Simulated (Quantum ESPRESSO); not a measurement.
# λ and ρ(T) of Cd (P6_3/mmc) from pw.x, ph.x and EPW, part 3 of 6

How strongly do phonons scatter the electrons of Cd (P6_3/mmc), and how dense must the meshes be?

Quantum ESPRESSO 7.5; DFT LDA, scalar-relativistic, plane waves, PseudoDojo 0.4.1 norm-conserving pseudopotentials.

So far. Step 3 (Ground state): The Fermi level lies at 16.21 eV and the pressure is -0.041 GPa. Step 4 (Phonons on the coarse mesh): The lowest mode off the zone centre lies at 33.6 cm⁻¹ and the highest of all solved modes at 141 cm⁻¹, so the solved wavevectors are stable. The acoustic modes at the centre lie within 3.0 cm⁻¹ of zero before the sum rule is imposed.

## Step 7: Wannier functions and couplings

Projections Cd s, p, d start 18 Wannier functions; states up to 2.5 eV over the Fermi level are frozen, and the projected functions are kept without the localisation step. Hamiltonian, force constants and couplings go to real space.

Input file epw1.in:

```
--
&INPUTEPW
  prefix        = 'x'
  outdir        = './tmp'
  dvscf_dir     = './save'
  elph          = .true.
  etf_mem       = 1
  nbndsub       = 18
  bands_skipped = 'exclude_bands = 1-8'
  use_ws        = .true.
  vme           = 'wannier'
  asr_typ       = 'crystal'
  nk1           = 8
  nk2           = 8
  nk3           = 4
  nq1           = 4
  nq2           = 4
  nq3           = 2
  amass(1)      = 112.414
  epwwrite      = .true.
  epwread       = .false.
  wannierize    = .true.
  num_iter      = 0
  dis_win_max   = 56.21
  dis_froz_max  = 18.709
  proj(1)       = 'Cd:s;p;d'
  wdata(1)      = 'dis_num_iter = 600'
  wdata(2)      = 'guiding_centres = .true.'
  wdata(3)      = 'num_print_cycles = 50'
  wdata(4)      = 'dis_mix_ratio = 0.7'
  band_plot     = .true.
  filkf         = 'path.dat'
  filqf         = 'path.dat'
  fsthick       = 100.0
  efermi_read   = .true.
  fermi_energy  = 16.2094
/
```

Started as:

```console
OMP_NUM_THREADS=1 mpirun -n 8 epw.x -nk 8 -in epw1.in > epw1.out
```

Output:

```text
[the first part of the log is left out]
     Number of WS vectors for phonons       73
     Number of WS vectors for electron-phonon       73
     Maximum number of cores for efficient parallelization      146
     Inside velocity step 1
     Velocity matrix elements calculated
     Writing Hamiltonian, Dynamical matrix and EP vertex in Wann rep to file
     ===================================================================
     Memory usage:  VmHWM =       517Mb
                   VmPeak =       987Mb
     ===================================================================
     Using q-mesh file: path.dat
     WARNING: q-point weigths do not add up to 1 [loadqmesh_serial]
     Size of q point mesh for interpolation:         44
     Using k-mesh file: path.dat
     WARNING: k-point weigths do not add up to 1 [loadkmesh_para]
     Size of k point mesh for interpolation:         44
     Fermi energy coarse grid =  16.209431 eV
     ===================================================================
     Fermi energy is read from the input file: Ef =  16.209400 eV
     ===================================================================
     Skipping    8 occupied bands:
     The Fermi level will be determined with  24.00000 electrons
              ibndmin =     1  ebndmin =     6.047 eV
              ibndmax =    18  ebndmax =    34.379 eV
     Number of ep-matrix elements per pool :        11664 ~=   91.12 Kb (@ 8 bytes/ DP)
     We only need to compute       44 q-points
     ===================================================================
     Memory usage:  VmHWM =       517Mb
                   VmPeak =       987Mb
     ===================================================================
```

Elapsed: 17 min, on 8 MPI ranks of Arm Neoverse V1, shared host.

This step gave:

- r.m.s. error of the interpolated bands from 2 eV under to 1 eV over the Fermi level: 47.1 meV
- largest error in that range: 129.1 meV
- lowest interpolated frequency on the path: 0 cm⁻¹

The electronic bands at the labelled points (eV, zero at the Fermi level; # counts the bands kept):

```csv
point,#9,#10,#11,#12,#13,#14,#15,#16
Γ,-8.94,-8.39,-8.39,-2.84,-1.44,13.34,13.54,13.54
halfway,-8.73,-8.34,-7.79,-0.58,-0.53,5.15,9.35,11.32
M,-8.29,-8.22,-2.93,-2.45,2.88,3.28,4.26,6.01
halfway,-8.38,-8.32,-2.23,-2.02,3.52,3.69,3.94,4.82
K,-8.48,-8.45,-0.72,-0.72,-0.19,5.10,5.73,5.73
halfway,-8.59,-8.37,-7.11,-0.15,0.07,5.25,5.81,11.62
Γ,-8.94,-8.39,-8.39,-2.84,-1.44,13.34,13.54,13.54
0.60 of the way,-8.76,-8.45,-8.45,-5.90,2.68,10.12,13.37,13.99
A,-8.58,-8.58,-7.67,-7.67,6.30,6.30,13.62,13.62
halfway,-8.57,-8.57,-5.92,-5.92,6.60,6.60,7.79,7.79
L,-8.25,-8.25,-1.92,-1.92,-0.05,-0.05,9.44,9.44
```

The same for Wannier interpolation:

```csv
point,#9,#10,#11,#12,#13,#14,#15,#16
Γ,-8.94,-8.39,-8.39,-2.84,-1.44,15.45,15.45,17.44
M,-8.29,-8.22,-2.93,-2.45,2.95,3.91,4.56,8.16
K,-8.48,-8.45,-0.72,-0.70,-0.29,6.08,6.88,6.91
Γ,-8.94,-8.39,-8.39,-2.84,-1.44,15.45,15.45,17.44
A,-8.58,-8.58,-7.67,-7.67,8.28,8.28,16.73,16.73
L,-8.25,-8.25,-1.92,-1.92,-0.05,-0.05,11.44,11.44
```

The first set of electronic bands as a text plot (rows in eV, shown from -8.0 to 8.0 only):

```
    7.7 |         **            *                         *
    7.0 |     *     ***     *   *     *                ***
    6.3 |          ********** **      *            ****   *
    5.7 |               *   **       *
    5.0 |      *    **   *******     *                     *
    4.3 |             ***  ** **   **             *
    3.7 |       **     *****    * ***                       **
    3.0 |           *****       ***             **
    2.3 |          ***     *     *
    1.7 |         **            ***                           *
    1.0 |         *         *   * ***          *
    0.3 |       ****          **   ***                         *
   -0.3 |      ***           ***     **       *                 *
   -1.0 |  ****     **      **        *****
   -1.7 |** **             *  **       **  ***                  *
   -2.3 |  *          *****              **                    *
   -3.0 |**           **        *          ***
   -3.7 |           **                        *               *
   -4.3 |                        *                          **
   -5.0 |          *              *            *           *
   -5.7 |                                       **        *
   -6.3 |         *                **                   **
   -7.0 |       **                   *            *   **
   -7.7 |      *                      *            ***
         Γ            M      K              Γ      A            L
```

Phonon branches along the path, in cm⁻¹:

```csv
point,branch 1,branch 2,branch 3,branch 4,branch 5,branch 6
Γ,0,0,0,52,52,129
halfway,34,44,63,94,105,115
M,53,59,74,86,124,140
halfway,56,70,82,92,121,136
K,68,68,85,114,114,125
halfway,36,48,70,108,109,111
Γ,0,0,0,52,52,129
0.60 of the way,20,20,45,45,58,115
A,34,34,34,34,90,90
halfway,49,49,56,56,117,117
L,63,63,65,65,141,141
```

The phonon branches as a text plot (rows in cm⁻¹):

```
    138 |           *******                                   ***
    132 |          *       *                                **
    127 |*****    *   **    *******      ******            *
    121 |     *    ***  ****    *****  **      *
    115 |      ****         ****   ** *         **        *
    109 |       **          * **     *                  **
    103 |      ****        *    *  **             *    *
     97 |          *              *   *               *
     91 |     **         **      *                 ***
     85 |           *****    *    *    **
     79 |   ***          **** ***  **  **
     74 |          *****    * **         *        *
     68 |  *    ***      **  *   *   *
     62 |   ****      ***   * **  *   *****                ******
     56 | ****    **********    *  **    ***    **        ****
     50 |*      **  **           *   *      ****        ***
     44 |  *   *  **              *   *   *     **     ***
     38 |     * **                 ***         *  *   **
     32 |      *                      ***          ***
     26 |   ***                        ***        *
     21 | **                             ***  * **
     15 |  *                              *    *
      9 | *                                *  *
      3 |*                                  **
         Γ            M      K              Γ      A            L
```

Near the Fermi level the interpolated bands miss those of pw.x by 47 meV r.m.s. and 129 meV at most, each level matched to the nearest interpolated one, which blurs fine features of the Fermi surface.

## Step 8: Coupling and Tc: fine k 16×16×8, q 8×8×4, width 0.15 eV, window 0.61 eV

The couplings are interpolated to a fine mesh near the Fermi level; their sum gives α²F and λ, and the linearised gap equation gives Tc.

Input file a2f-1.in:

```
--
&INPUTEPW
  prefix           = 'x'
  outdir           = './tmp'
  dvscf_dir        = './save'
  elph             = .true.
  etf_mem          = 1
  nbndsub          = 18
  bands_skipped    = 'exclude_bands = 1-8'
  use_ws           = .true.
  vme              = 'wannier'
  asr_typ          = 'crystal'
  nk1              = 8
  nk2              = 8
  nk3              = 4
  nq1              = 4
  nq2              = 4
  nq3              = 2
  amass(1)         = 112.414
  epwwrite         = .false.
  epwread          = .true.
  wannierize       = .false.
  nkf1             = 16
  nkf2             = 16
  nkf3             = 8
  nqf1             = 8
  nqf2             = 8
  nqf3             = 4
  mp_mesh_k        = .true.
  ephwrite         = .true.
  eliashberg       = .true.
  liso             = .true.
  limag            = .true.
  tc_linear        = .true.
  tc_linear_solver = 'lapack'
  fsthick          = 0.61
  degaussw         = 0.15
  degaussq         = 0.5
  nqstep           = 500
  muc              = 0.13
  wscut            = 0.3
  nsiter           = 500
  nstemp           = 7
  temps            = 0.5 1.0 2.0 4.0 8.0 16.0 32.0
/
```

Started as:

```console
OMP_NUM_THREADS=1 mpirun -n 8 epw.x -nk 8 -in a2f-1.in > a2f-1.out
```

Output:

```text
[the first part of the log is left out]
            Electron smearing (eV) =    0.150000000000000D+00
                 Fermi window (eV) =    0.610000000000000D+00
     Finish writing .ephmat files
     ===================================================================
     Memory usage:  VmHWM =        84Mb
                   VmPeak =       560Mb
     ===================================================================
     Finish writing dos file x.dos
     Finish writing phdos files x.phdos and x.phdos_proj
     ===================================================================
     Solve isotropic Eliashberg equations
     ===================================================================
     Finish reading freq file
                  Fermi level (eV) =     1.6345375821E+01
     DOS(states/spin/eV/Unit Cell) =     2.5727596072E-01
            Electron smearing (eV) =     1.5000000000E-01
                 Fermi window (eV) =     6.1000000000E-01
     Nr irreducible k-points within the Fermi shell =        44 out of       150
           2 bands within the Fermi window
     Finish reading egnv file
     Max nr of q-points =       100
     Finish reading ikmap files
     Start reading .ephmat files
     Finish reading .ephmat files
     a2f file is not found to estimate initial gap: calculating a2f files
     Finish reading a2f file
     Electron-phonon coupling strength =    0.4844607
     Estimated Tc using McMillan expression =   0.5541 K for muc =   0.1300
     Estimated Tc using Allen-Dynes modified McMillan expression =   0.5649 K
     Estimated Tc using SISSO machine learning model =   0.5541 K
     Estimated w_log =   7.6531 meV
     Estimated BCS superconducting gap using McMillan Tc =   0.0840 meV
     WARNING WARNING WARNING
     The code may crash since tempsmax =   32.000 K is larger than McMillan Tc =     0.554 K
     Start: Solving (isotropic) linearized Eliashberg equation with solver = lapack
     For the first Temp.    0.50  K
       Total number of frequency points nsiw(     1) =   1108
       Cutoff frequency wscut =     0.3001
     Superconducting transition temp. Tc is the one which has Max. eigenvalue close to 1
      -----------------------------------------------------------------
             Temp.       Max.         nsiw     wscut    Nr. of iters
             (K)       eigenvalue    (itemp)   (eV)      to Converge
      -----------------------------------------------------------------
             0.50      1.2316517     1108      0.3001        1
             1.00      0.9965385      554      0.3002        1
             2.00      0.7655539      277      0.3005        1
             4.00      0.5413655      139      0.3021        1
             8.00      0.3312719       69      0.3010        1
            16.00      0.1587459       35      0.3075        1
            32.00      0.0520157       17      0.3032        1
      -----------------------------------------------------------------
     Finish: Solving (isotropic) linearized Eliashberg equation
```

The job ended after 53 s (8 MPI ranks; 7 min of CPU time).

This step gave:

```
coupling constant λ                  : 0.4845
log mean phonon energy ħω_log        : 7.653 meV
density of states at the Fermi level : 0.2573 states/eV a spin and cell
Fermi level on the fine mesh         : 16.35 eV
```

The a2F by phonon energy; read off at these points:

phonon energy (meV), a2F and a bar:
```
     0.50      0.000 
     1.00      0.000 
     1.50      0.004 
     2.00      0.023 ##
     2.50      0.055 ####
     3.00      0.046 ####
     3.50      0.030 ##
     4.00      0.049 ####
     4.50      0.092 ########
     5.00      0.112 #########
     5.50      0.114 #########
     6.00      0.187 ###############
     6.50      0.241 ####################
     6.71      0.244 ####################
     7.00      0.226 ##################
     7.50      0.151 ############
     8.00      0.133 ###########
     8.50      0.153 #############
     9.00      0.137 ###########
     9.50      0.073 ######
    10.00      0.073 ######
    10.50      0.116 #########
    10.60      0.121 ##########
    11.00      0.104 #########
    11.50      0.088 #######
    12.00      0.102 ########
    12.50      0.093 ########
    13.00      0.096 ########
    13.50      0.107 #########
    14.00      0.130 ###########
    14.50      0.211 #################
    15.00      0.246 ####################
    15.50      0.311 #########################
    15.87      0.367 ##############################
    16.00      0.366 ##############################
    16.50      0.257 #####################
    17.00      0.119 ##########
    17.50      0.039 ###
    18.00      0.006 #
    18.50      0.000 
    19.00      0.000
```

λ = 0.484 and ħω_log = 7.65 meV. The eigenvalue passes 1 near 0.99 K.

## Step 9: Resistivity: fine k 20×20×8, q 10×10×4, adaptive width, window 0.32 eV

The Boltzmann equation is solved by iteration on a fine mesh; only states within the window around the Fermi level enter.

Input file bte-1.in:

```
--
&INPUTEPW
  prefix        = 'x'
  outdir        = './tmp'
  dvscf_dir     = './save'
  elph          = .true.
  etf_mem       = 1
  nbndsub       = 18
  bands_skipped = 'exclude_bands = 1-8'
  use_ws        = .true.
  vme           = 'wannier'
  asr_typ       = 'crystal'
  nk1           = 8
  nk2           = 8
  nk3           = 4
  nq1           = 4
  nq2           = 4
  nq3           = 2
  amass(1)      = 112.414
  epwwrite      = .false.
  epwread       = .true.
  wannierize    = .false.
  nkf1          = 20
  nkf2          = 20
  nkf3          = 8
  nqf1          = 10
  nqf2          = 10
  nqf3          = 4
  mp_mesh_k     = .true.
  scattering    = .true.
  iterative_bte = .true.
  epmatkqread   = .false.
  assume_metal  = .true.
  int_mob       = .false.
  carrier       = .false.
  ngaussw       = -99
  mob_maxiter   = 200
  broyden_beta  = 0.7
  fsthick       = 0.32
  degaussw      = 0.0
  nstemp        = 6
  temps         = 150 200 273 300 400 500
  restart       = .false.
  selecqread    = .false.
/
```

Started as:

```console
OMP_NUM_THREADS=1 mpirun -n 8 epw.x -nk 8 -in bte-1.in > bte-1.out
```

Output:

```text
[the first part of the log is left out]
     =============================================================================================
     Start solving iterative Boltzmann Transport Equation
     =============================================================================================
     Iteration number:         1
     =============================================================================================
       Temp     Fermi        DOS        Population SR                 Conductivity
        [K]      [eV]    [states/Ry] [carriers per cell]               [Ohm.cm]^-1
     =============================================================================================
      150.000  16.3712   0.49486E-07   0.72720E-14    0.821624E+05    0.000000E+00    0.000000E+00
                                       0.00000E+00    0.000000E+00    0.821624E+05    0.000000E+00
                                       0.00000E+00    0.000000E+00    0.000000E+00    0.117092E+05
      200.000  16.3691   0.62877E-08  -0.46629E-14    0.724746E+05   -0.192109E-13    0.000000E+00
                                       0.00000E+00   -0.192109E-13    0.724746E+05    0.000000E+00
                                       0.00000E+00    0.000000E+00    0.000000E+00    0.219747E+05
      273.000  16.3675   0.12592E-08  -0.53256E-14    0.636368E+05    0.000000E+00    0.000000E+00
                                       0.00000E+00    0.000000E+00    0.636368E+05    0.000000E+00
                                       0.00000E+00    0.000000E+00    0.000000E+00    0.353048E+05
      300.000  16.3670   0.79153E-09   0.22135E-14    0.613202E+05    0.115265E-12    0.000000E+00
                                       0.00000E+00    0.000000E+00    0.613202E+05    0.000000E+00
                                       0.00000E+00    0.000000E+00    0.000000E+00    0.390180E+05
      400.000  16.3656   0.18494E-09   0.22239E-14    0.552530E+05    0.000000E+00    0.000000E+00
                                       0.34694E-17    0.387219E-13    0.552530E+05    0.000000E+00
                                       0.00000E+00    0.000000E+00    0.000000E+00    0.476871E+05
      500.000  16.3643   0.57754E-10  -0.10998E-14    0.508777E+05   -0.387219E-13    0.000000E+00
                                       0.00000E+00   -0.768435E-13    0.508777E+05    0.000000E+00
                                       0.00000E+00    0.000000E+00    0.000000E+00    0.502163E+05
                                                      0.821624E+05    Max error
     [...]
     Iteration number:        20
     =============================================================================================
       Temp     Fermi        DOS        Population SR                 Conductivity
        [K]      [eV]    [states/Ry] [carriers per cell]               [Ohm.cm]^-1
     =============================================================================================
      150.000  16.3712   0.49486E-07  -0.54401E-14    0.844167E+05    0.000000E+00    0.000000E+00
                                       0.00000E+00    0.000000E+00    0.844167E+05    0.000000E+00
                                       0.00000E+00    0.000000E+00    0.000000E+00    0.126800E+05
      200.000  16.3691   0.62877E-08   0.15517E-14    0.741564E+05   -0.150085E-15    0.000000E+00
                                       0.00000E+00    0.000000E+00    0.741564E+05    0.000000E+00
                                       0.00000E+00    0.000000E+00    0.000000E+00    0.238144E+05
      273.000  16.3675   0.12592E-08  -0.31104E-14    0.648132E+05    0.000000E+00    0.000000E+00
                                       0.00000E+00   -0.387219E-13    0.648132E+05    0.000000E+00
                                       0.00000E+00    0.000000E+00    0.000000E+00    0.380570E+05
      300.000  16.3670   0.79153E-09   0.88818E-15    0.623662E+05   -0.384217E-13    0.000000E+00
                                       0.00000E+00   -0.384217E-13    0.623662E+05    0.000000E+00
                                       0.00000E+00    0.000000E+00    0.000000E+00    0.420072E+05
      400.000  16.3656   0.18494E-09  -0.35423E-14    0.559905E+05   -0.300170E-15    0.000000E+00
                                       0.00000E+00    0.000000E+00    0.559905E+05    0.000000E+00
                                       0.00000E+00    0.000000E+00    0.000000E+00    0.510202E+05
      500.000  16.3643   0.57754E-10  -0.66613E-14    0.514438E+05    0.768435E-13    0.000000E+00
                                       0.00000E+00   -0.768435E-13    0.514438E+05    0.000000E+00
                                       0.00000E+00    0.000000E+00    0.000000E+00    0.535133E+05
                                                      0.868706E-06    Max error
```

It took 49 s on 8 MPI ranks; 6.6 min of CPU time.

This step gave:

| Property | Result |
| --- | --- |
| iterations | 20 |
| resistivity at 300 K | 18.62 μΩ cm |

Resistivity, by row:

```csv
T (K),rho_xx (μΩ cm),rho_yy,rho_zz,"relaxation-time approximation, mean of the axes (μΩ cm)"
150,11.85,11.85,78.86,27.31
200,13.48,13.48,41.99,18.93
273,15.43,15.43,26.28,16.31
300,16.03,16.03,23.81,16.11
400,17.86,17.86,19.6,16.41
500,19.44,19.44,18.69,17.36
```

ρ(300 K) = 18.6 μΩ cm, mean of the axes; the relaxation-time start gave 16.1. One mesh does not show convergence. The largest adaptive width printed is 1.09 eV, against a window of 0.32 eV outside which no state is counted.

[end of part 3 of 6]

[The logs of pw.x and epw.x are selected lines.]

[Logs are printed without paths, hosts, clocks, repeated set-up lines and the standing remarks that a program may print on its own settings, such as how far it seeks lower states.]

[Hosts, paths, dates, database ids (printed as entryN), source tags and the programs' standing remarks are cut or masked in the printed files.]
